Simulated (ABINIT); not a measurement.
An input for ABINIT 10.8.3 (Ag3SI (Pm-3m)):

```
acell 3*1.0 Angstrom
rprim 
  4.890000000000 0.000000000000 0.000000000000
  0.000000000000 4.890000000000 0.000000000000
  0.000000000000 0.000000000000 4.890000000000
ntypat 3
znucl 47 16 53
natom 5
typat 1 1 1 2 3
xred 
  0.500000000000 0.500000000000 0.000000000000
  0.000000000000 0.500000000000 0.500000000000
  0.500000000000 0.000000000000 0.500000000000
  0.500000000000 0.500000000000 0.500000000000
  0.000000000000 0.000000000000 0.000000000000
pp_dirpath "pseudos"
pseudos "Ag.upf, S.upf, I.upf"
ecut 37
iscf -2
irdden 1
kptopt 0
nkpt 50
kpt 
  0.00000000 0.00000000 0.00000000
  0.00000000 0.06250000 0.00000000
  0.00000000 0.12500000 0.00000000
  0.00000000 0.18750000 0.00000000
  0.00000000 0.25000000 0.00000000
  0.00000000 0.31250000 0.00000000
  0.00000000 0.37500000 0.00000000
  0.00000000 0.43750000 0.00000000
  0.00000000 0.50000000 0.00000000
  0.06250000 0.50000000 0.00000000
  0.12500000 0.50000000 0.00000000
  0.18750000 0.50000000 0.00000000
  0.25000000 0.50000000 0.00000000
  0.31250000 0.50000000 0.00000000
  0.37500000 0.50000000 0.00000000
  0.43750000 0.50000000 0.00000000
  0.50000000 0.50000000 0.00000000
  0.43750000 0.43750000 0.00000000
  0.37500000 0.37500000 0.00000000
  0.31250000 0.31250000 0.00000000
  0.25000000 0.25000000 0.00000000
  0.18750000 0.18750000 0.00000000
  0.12500000 0.12500000 0.00000000
  0.06250000 0.06250000 0.00000000
  0.00000000 0.00000000 0.00000000
  0.06250000 0.06250000 0.06250000
  0.12500000 0.12500000 0.12500000
  0.18750000 0.18750000 0.18750000
  0.25000000 0.25000000 0.25000000
  0.31250000 0.31250000 0.31250000
  0.37500000 0.37500000 0.37500000
  0.43750000 0.43750000 0.43750000
  0.50000000 0.50000000 0.50000000
  0.43750000 0.50000000 0.43750000
  0.37500000 0.50000000 0.37500000
  0.31250000 0.50000000 0.31250000
  0.25000000 0.50000000 0.25000000
  0.18750000 0.50000000 0.18750000
  0.12500000 0.50000000 0.12500000
  0.06250000 0.50000000 0.06250000
  0.00000000 0.50000000 0.00000000
  0.50000000 0.50000000 0.50000000
  0.50000000 0.50000000 0.43750000
  0.50000000 0.50000000 0.37500000
  0.50000000 0.50000000 0.31250000
  0.50000000 0.50000000 0.25000000
  0.50000000 0.50000000 0.18750000
  0.50000000 0.50000000 0.12500000
  0.50000000 0.50000000 0.06250000
  0.50000000 0.50000000 0.00000000
istwfk *1
nband 42
nbdbuf 2
tolwfr 1e-08
nstep 40
prtwf 0
prtvol 0
indata_prefix "in"
outdata_prefix "out"
tmpdata_prefix "tmp"
```

```sh
OMP_NUM_THREADS=1 mpirun -n 4 abinit run.abi > log
```

Q: How long will it take on 4 MPI ranks of Intel Xeon Platinum 8175M at 2.50GHz (Skylake/Cascade Lake), shared host, and how much memory?

It took 3.9 min; on shared hardware allow 1.9 min to 7.8 min. Peak host memory was 0.61 GiB.

[Paths, hosts, dates, memory and timing lines, banners, echoed tables and standing remarks are left out of the program output.]

[Logs are printed without paths, hosts, clocks, repeated set-up lines and the standing remarks that a program may print on its own settings, such as how far it seeks lower states.]

[Runs of the session that timed out or met a known fault of the program may be left out.]

[Hosts, paths, dates, database ids (printed as entryN), source tags and the programs' standing remarks are cut or masked in the printed files.]

[G0W0 gaps are taken among the corrected bands and points alone; a level outside them can change the order at an edge.]

[Where the unnamed code stands beside ABINIT at settings called matched, ABINIT's density can come from a denser mesh and the files from another edition; pairs whose starting gaps differed by over 0.03 eV were left out, so agreement reads better than it is.]
